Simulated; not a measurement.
# Calculated records

Some values are withheld and marked by numbers in brackets.

```json
{"subject": "Cr2HgS4: which magnetic order is lowest", "lattice_ang": [[0.0, 5.1502, 5.1502], [5.1502, 0.0, 5.1502], [5.1502, 5.1502, 0.0]], "atoms": [["Cr", 0.125, 0.125, 0.125], ["Cr", 0.625, 0.125, 0.125], ["Cr", 0.125, 0.125, 0.625], ["Cr", 0.125, 0.625, 0.125], ["Hg", 0.5, 0.5, 0.5], ["Hg", 0.75, 0.75, 0.75], ["S", 0.8909, 0.3272, 0.8909], ["S", 0.3591, 0.3591, 0.9228], ["S", 0.3591, 0.3591, 0.3591], ["S", 0.9228, 0.3591, 0.3591], ["S", 0.8909, 0.8909, 0.8909], ["S", 0.3272, 0.8909, 0.8909], ["S", 0.3591, 0.9228, 0.3591], ["S", 0.8909, 0.8909, 0.3272]], "method": "PBE with U = 3.5 eV on Cr d; plane-wave spin-polarised DFT, collinear, default PAW files, self-consistent single point (and 2 further levels or steps)", "program": "unnamed code", "settings_of_one_run": "cutoff 420 eV, 6×6×6 k-mesh, Fermi-Dirac occupations, smearing width 0.1 eV, start orbitals atoms", "cost": "4 runs, 26 min in all on 4 threads of Arm Neoverse V1, shared host (the runs of this entry)", "notes": "Functional: PBE with U = 3.5 eV on Cr d. The cell is a computed entry of a database, at its computed volume; whether it is the phase that this substance takes at low temperature was not checked, so the results belong to this structure alone.", "results": {"lowest_state_found": "ferromagnetic (initial ferro ++++)", "largest_site_moment_in_that_state": "[1]", "net_moment_a_cell_in_that_state": "12 μB", "next_state": "ferrimagnetic, 47.1 meV a magnetic atom higher"}}
```

Q: Give the missing entries.

[1] largest site moment in that state (Cr2HgS4): 2.96 μB. Of the runs that finished, the ferromagnetic state from the start «ferro ++++» lies lowest, with moments up to 2.96 μB, 47 meV a magnetic atom below the next, a ferrimagnetic state.

[Logs and program files are shortened in this print: banners, set-up blocks, solver, clock and traceback lines can be left out without a mark of their own.]

[Logs are printed without paths, hosts, clocks, repeated set-up lines and the standing remarks that a program may print on its own settings, such as how far it seeks lower states.]

[Hosts, paths, dates, database ids (printed as entryN), source tags and the programs' standing remarks are cut or masked in the printed files.]

[Where a cell is said to come from a database of computed structures, the database is the Materials Project.]
